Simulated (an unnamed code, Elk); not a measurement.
# Accuracy in the optics of NaTaO2 (model structure)

Aim: to see which settings the spectrum of NaTaO2 (model structure) depends on. The cell was made here by substitution or stacking, whether or not such a phase is known. It was built so: All Li replaced by Na and V replaced by Ta in the R-3m structure of LiVO2. The cell is first relaxed with the unnamed code.

Calculated with Elk 11.2.3 (patched build); DFT, LDA, all-electron APW+lo, Dirac cores, scalar-relativistic bands, independent-particle optical response without local fields.

**1. Set-up**

Symmetry: R-3m, No. 166, trigonal system. Conventional cell: a = 3.177 Å, b = 3.177 Å, c = 16.544 Å, α = 90.00°, β = 90.00°, γ = 120.00°. Nearest to Ta lie 6 O at 2.22 Å. Nearest to Na lie 6 O at 2.38 Å. O has 3 Ta at 2.22 Å and 3 Na at 2.38 Å nearest. All Li replaced by Na and V replaced by Ta in the R-3m structure of LiVO2. Farther neighbours and most contacts between anions are not listed.

Coordinates:

```cif
data_structure
_symmetry_space_group_name_H-M 'R-3m:H'
_symmetry_Int_Tables_number 166
_cell_length_a 3.1774
_cell_length_b 3.1774
_cell_length_c 16.5441
_cell_angle_alpha 90.000
_cell_angle_beta 90.000
_cell_angle_gamma 120.000
_cell_volume 144.65
loop_
_atom_site_label
_atom_site_type_symbol
_atom_site_symmetry_multiplicity
_atom_site_Wyckoff_symbol
_atom_site_fract_x
_atom_site_fract_y
_atom_site_fract_z
_atom_site_occupancy
Ta1 Ta 3 b 0.66667 0.33333 0.83333 1
Na1 Na 3 a 0.00000 0.00000 0.00000 1
O1 O 6 c 0.00000 0.00000 0.75820 1
```

**2. Relaxation**

Spectra hang on bond lengths, so the cell is first brought to its minimum.

This step: DFT, LDA, plane-wave PAW, default files, scalar-relativistic, relaxation (unnamed code).

input.yaml

```yaml
crystal:
  lattice:
    - [1.5886819006, 0.9172259213, 5.5146872503]
    - [-1.5886819006, 0.9172259213, 5.5146872503]
    - [0.0, -1.8344518476, 5.5146872494]
  atoms:
    - { symbol: Ta, position: [0.5, 0.5, 0.5] }
    - { symbol: Na, position: [0.0, 0.0, 0.0] }
    - { symbol: O, position: [0.7582, 0.7582, 0.7582] }
    - { symbol: O, position: [0.2418, 0.2418, 0.2418] }
kpoints:
  mp_grid: { grid: [8, 8, 8] }
scf:
  occupations: { method: fermi_dirac, width: 0.05 }
hamiltonian:
  xc: lda
output:
  forces: true
  stress: true
relax:
  f_tol: 0.02
  max_steps: 50
  cell: {}
```

Started as:

```bash
dft run input.yaml --threads 2 --pin off --max-ram 5120MiB --backend cpu --events-out ev --progress --plain --runs-dir out
```

Numbers of over 12 decimals in the logs are rounded to 6 here.

Log:

```text
[...]
cell:  # Å, volume = 41.6656 Å³
    - [1.438179, 0.830333, 5.815150]
    - [-1.438179, 0.830333, 5.815150]
    - [0, -1.660666, 5.815150]
  atoms:
    - { symbol: Ta, position: [0.5, 0.5, 0.5] }
    - { symbol: Na, position: [2.654135887484501e-19, 2.654135887484502e-19, 2.6541358820858803e-19] }
    - { symbol: O, position: [0.755453, 0.755453, 0.755453] }
    - { symbol: O, position: [0.244547, 0.244547, 0.244547] }
[key lines of the parts left out:]
SCF converged after 5 iterations
Free energy (F): -12263.239255 eV
Fermi energy:    14.247659 eV
P = ⅓ Tr σ = 0.0080 GPa (0.080 kbar)
```

It took 9.8 s on 2 threads of Intel Xeon Platinum 8488C (Sapphire Rapids), shared host; peak memory 0.44 GiB; 18 s of CPU time.

The steps of the relaxation:

| step | energy less that of the first step (eV) | largest force component (eV/Å) | pressure (GPa) | volume (Å³) |
| --- | --- | --- | --- | --- |
| 1 | 0.0000 | 0.7302 | -20.73 | 48.22 |
| 2 | -0.5530 | 0.6248 | -4.99 | 43.97 |
| 3 | -0.7955 | 0.0616 | 2.90 | 41.14 |
| 4 | -0.7967 | 0.0249 | -0.26 | 41.81 |
| 5 | -0.7973 | 0.0339 | -0.17 | 41.75 |
| 6 | -0.7975 | 0.0020 | 0.03 | 41.74 |
| 7* | -0.7905 | 0.0024 | -0.37 | 41.74 |
| 8 | -0.7912 | 0.0006 | 0.02 | 41.67 |
| 9* | -0.7909 | 0.0003 | 0.01 | 41.67 |

Relaxation steps marked * repeat the geometry before them on a plane-wave basis chosen anew for their cell, so energy and pressure can jump there.

Forces are held to the 12 operations that the run works with; a distortion that breaks them can't arise in this run.

| conventional cell, symmetrised | before | after | change |
| --- | --- | --- | --- |
| a (Å) | 3.177 | 2.876 | -9.5 % |
| b (Å) | 3.177 | 2.876 | -9.5 % |
| c (Å) | 16.544 | 17.445 | +5.4 % |
| volume (Å³/atom) | 12.05 | 10.42 | -13.6 % |

The atoms that moved most (Å, as changes of fractional coordinates times the final cell):

| atom | dx | dy | dz | length |
| --- | --- | --- | --- | --- |
| O4 | 0.000 | 0.000 | 0.048 | 0.048 |
| O3 | 0.000 | 0.000 | -0.048 | 0.048 |

The relaxation ends with a largest force component of 2.9e-4 eV/Å and a pressure of 0.01 GPa.

**3. Ground state**

The self-consistent density comes first; it also tells whether there is a gap, which decides the occupations and the need for a Drude term.

This step: DFT, LDA, all-electron APW+lo, Dirac cores, scalar-relativistic bands, ground state (Elk 11.2.3 (patched build)).

elk.in

```
tasks
  0
  120

xctype
  3

nempty
  8

lorbcnd
  .true.

rgkmax
  7.0

swidth
  0.0018375

maxscl
  100

epsengy
  1e-05

sppath
  './'

avec
  2.717763792421 1.569101653651 10.989041732871
  -2.717763792421 1.569101653651 10.989041732871
  0.000000000000 -3.138203317793 10.989041731373

atoms
  3
  'Ta.in'
  1
  0.500000000000 0.500000000000 0.500000000000   0.000 0.000 0.000
  'Na.in'
  1
  0.000000000000 0.000000000000 0.000000000000   0.000 0.000 0.000
  'O.in'
  2
  0.755452690000 0.755452690000 0.755452690000   0.000 0.000 0.000
  0.244547310000 0.244547310000 0.244547310000   0.000 0.000 0.000

ngridk
  8 8 8
```

Started as:

```bash
OMP_NUM_THREADS=2 elk
```

Log:

```text
┌─────────────────────────┐
│ Elk code version 11.2.3 │
└─────────────────────────┘

All units are atomic (Hartree, Bohr, etc.)

┌─────────────────────────────────────────────────┐
│ Ground-state run starting from atomic densities │
└─────────────────────────────────────────────────┘

Lattice vectors :
   2.717763792       1.569101654       10.98904173
  -2.717763792       1.569101654       10.98904173
   0.000000000      -3.138203318       10.98904173

Reciprocal lattice vectors :
   1.155947644      0.6673866835      0.1905894213
[...]
interstitial                :    4.801094305
 muffin-tins (core leakage)
  species : 1 (Ta)
[...]
species : 2 (Na)
[...]
species : 3 (O)
   atom 1                    :    7.074024089     ( -0.4174283079E-05)
   atom 2                    :    7.074024089     ( -0.4174283079E-05)
 total in muffin-tins        :    95.19890570
 total calculated charge     :    99.99490045
 total charge                :    100.0000000
 error                       :   0.5099554990E-02

┌──────────────────────────────┐
│ Self-consistent loop stopped │
└──────────────────────────────┘

Wrote STATE.OUT
[key lines of the parts left out:]
total energy                :     -15928.388695450
```

Numbers from this step:

* total energy: -15928 Ha
* Fermi energy: 9.621 eV
* DOS at the Fermi level: 1.850 states/eV/cell

There are states at the Fermi level within the smearing, so the occupations stay smeared and the carriers get a Drude term.

**4. Independent particles**

The spectrum is a sum over vertical transitions between filled and empty bands at the fixed density, so many empty bands are needed.

This step: DFT, LDA, all-electron APW+lo, Dirac cores, scalar-relativistic bands, independent-particle optical response without local fields (Elk 11.2.3 (patched build)).

elk.in, as its differences from that of step 3:

```diff
@@ -1,4 +1,10 @@
 tasks
-  0
-  120
+  121
+
+optcomp
+  1 1
+  3 3
+
+intraband
+  .true.
 
@@ -17,9 +23,7 @@
 swidth
-  0.0018375
+  0.0110248
 
-maxscl
-  100
-
-epsengy
-  1e-05
+wplot
+  400 100 0
+  0.0 0.73499
```

Started as:

```bash
OMP_NUM_THREADS=2 elk
```

Log:

```text
┌─────────────────────────────────┐
│ Elk code version 11.2.3 started │
└─────────────────────────────────┘

┌────────────────────┐
│ Current task : 121 │
└────────────────────┘
Info(checkmt): changed muffin-tin radius of species 1 (Ta) from   2.8000 to   2.4376
Info(checkmt): changed muffin-tin radius of species 3 (O) from   1.8000 to   1.5670

Info(findsymcrys): atomic basis shift (lattice) :
  0.5000000000      0.5000000000      0.5000000000
See GEOMETRY.OUT for new atomic positions

Info(dielectric):
 dielectric tensor written to EPSILON_ij.OUT
 optical conductivity written to SIGMA_ij.OUT
 plasma frequency written to PLASMA_ij.OUT
 for components
  i = 1, j = 1
  i = 3, j = 3

┌──────────────────┐
│ Elk code stopped │
└──────────────────┘
```

Read-outs, printed or worked out from the files:

- Drude plasma energy, first axis: 5.745 eV

Sum at mesh points, not converged in k. Im ε against photon energy; read off at these points:

| photon energy (eV) | E ∥ x | E ∥ z |
| --- | --- | --- |
| 1.0 | 48.8 | 1.76 |
| 2.0 | 7.42 | 0.530 |
| 3.0 | 2.60 | 0.605 |
| 4.0 | 2.06 | 0.833 |
| 4.2 | 2.32 | 0.869 |
| 5.0 | 1.91 | 1.76 |
| 6.0 | 1.97 | 1.70 |
| 7.0 | 3.45 | 3.15 |
| 8.0 | 5.09 | 4.89 |
| 8.9 | 6.05 | 6.21 |
| 9.0 | 5.98 | 6.52 |
| 9.8 | 5.69 | 8.34 |
| 10.0 | 5.33 | 8.16 |
| 11.0 | 3.31 | 4.92 |
| 12.0 | 1.78 | 2.95 |
| 13.0 | 1.36 | 2.12 |
| 14.0 | 1.61 | 2.42 |
| 15.0 | 1.52 | 1.82 |
| 16.0 | 1.31 | 1.33 |
| 17.0 | 2.04 | 1.59 |
| 18.0 | 1.60 | 1.47 |
| 19.0 | 1.21 | 1.10 |

**5. Broadening, 0.5 eV**

In Elk the same width broadens the lines, damps the carriers and smears the Fermi surface, so the Drude weight can move with it.

elk.in, as its differences from that of step 4:

```diff
@@ -23,3 +23,3 @@
 swidth
-  0.0110248
+  0.0183747
```

Started as:

```bash
OMP_NUM_THREADS=2 elk
```

Log:

```text
┌─────────────────────────────────┐
│ Elk code version 11.2.3 started │
└─────────────────────────────────┘

┌────────────────────┐
│ Current task : 121 │
└────────────────────┘
Info(checkmt): changed muffin-tin radius of species 1 (Ta) from   2.8000 to   2.4376
Info(checkmt): changed muffin-tin radius of species 3 (O) from   1.8000 to   1.5670

Info(findsymcrys): atomic basis shift (lattice) :
  0.5000000000      0.5000000000      0.5000000000
See GEOMETRY.OUT for new atomic positions

Info(dielectric):
 dielectric tensor written to EPSILON_ij.OUT
 optical conductivity written to SIGMA_ij.OUT
 plasma frequency written to PLASMA_ij.OUT
 for components
  i = 1, j = 1
  i = 3, j = 3

┌──────────────────┐
│ Elk code stopped │
└──────────────────┘
```

Read-outs, printed or worked out from the files:

| Quantity | Value |
| --- | --- |
| Drude plasma energy, first axis | 5.802 eV |

The runs together, line E ∥ x. Im ε, E ∥ x against photon energy; read off at these points:

| photon energy (eV) | base run | broadening, 0.5 eV |
| --- | --- | --- |
| 0.50 | 150 | 122 |
| 1.00 | 48.8 | 50.2 |
| 1.50 | 14.0 | 18.9 |
| 2.00 | 7.42 | 9.56 |
| 2.50 | 4.65 | 5.73 |
| 3.00 | 2.60 | 3.58 |
| 3.50 | 1.97 | 2.65 |
| 4.00 | 2.06 | 2.41 |
| 4.20 | 2.32 | 2.42 |
| 4.50 | 1.97 | 2.26 |
| 5.00 | 1.91 | 2.13 |
| 5.50 | 1.94 | 2.15 |
| 6.00 | 1.97 | 2.26 |
| 6.50 | 2.61 | 2.77 |
| 7.00 | 3.45 | 3.46 |
| 7.50 | 4.19 | 4.12 |
| 8.00 | 5.09 | 4.83 |
| 8.50 | 5.74 | 5.36 |
| 8.85 | 6.06 | 5.55 |
| 8.90 | 6.05 | 5.55 |
| 9.00 | 5.98 | 5.54 |
| 9.50 | 5.71 | 5.38 |
| 10.00 | 5.33 | 5.06 |
| 10.50 | 4.90 | 4.47 |
| 11.00 | 3.31 | 3.38 |
| 11.50 | 2.39 | 2.52 |
| 12.00 | 1.78 | 1.96 |
| 12.50 | 1.52 | 1.67 |
| 13.00 | 1.36 | 1.54 |
| 13.50 | 1.58 | 1.60 |
| 14.00 | 1.61 | 1.62 |
| 14.50 | 1.57 | 1.59 |
| 15.00 | 1.52 | 1.51 |
| 15.50 | 1.28 | 1.38 |
| 16.00 | 1.31 | 1.42 |
| 16.50 | 1.72 | 1.66 |
| 17.00 | 2.04 | 1.84 |
| 17.50 | 1.75 | 1.71 |
| 18.00 | 1.60 | 1.55 |
| 18.50 | 1.34 | 1.36 |
| 19.00 | 1.21 | 1.22 |
| 19.50 | 1.08 | 1.12 |

The Drude plasma energy along the first axis goes from 5.75 to 5.80 eV.

**6. Results**

| Quantity | Value |
| --- | --- |
| Drude plasma energy, first axis | 5.75 eV |

The Drude plasma energy along the first axis changes by under 1 % in “broadening, 0.5 eV”. Along x the bare Drude plasma energy is 5.7 eV; Re ε first rises through zero at 3.93 eV, far lower, because interband transitions screen the carriers. The carriers' damping of 0.3 eV is typed, not computed; at 0.8 eV the carriers give 19 % of Im ε along the first axis; the rest comes from the sum over bands, which at low energy also holds close bands and the noise of the mesh. The run has no spin polarisation; magnetic order or correlation, untested here, could change the spectrum. Spin-orbit coupling is left out although heavy atoms are present. In the base run the sum runs over mesh points 0.32 Å⁻¹ apart with no interpolation, so peaks are partly noise of the mesh, and the Drude plasma energy, a sum over the Fermi surface, isn't converged.

[Machine, clock and banner lines and Python warnings are left out of the logs.]

[Logs are printed without paths, hosts, clocks, repeated set-up lines and the standing remarks that a program may print on its own settings, such as how far it seeks lower states.]

[Hosts, paths, dates, database ids (printed as entryN), source tags and the programs' standing remarks are cut or masked in the printed files.]
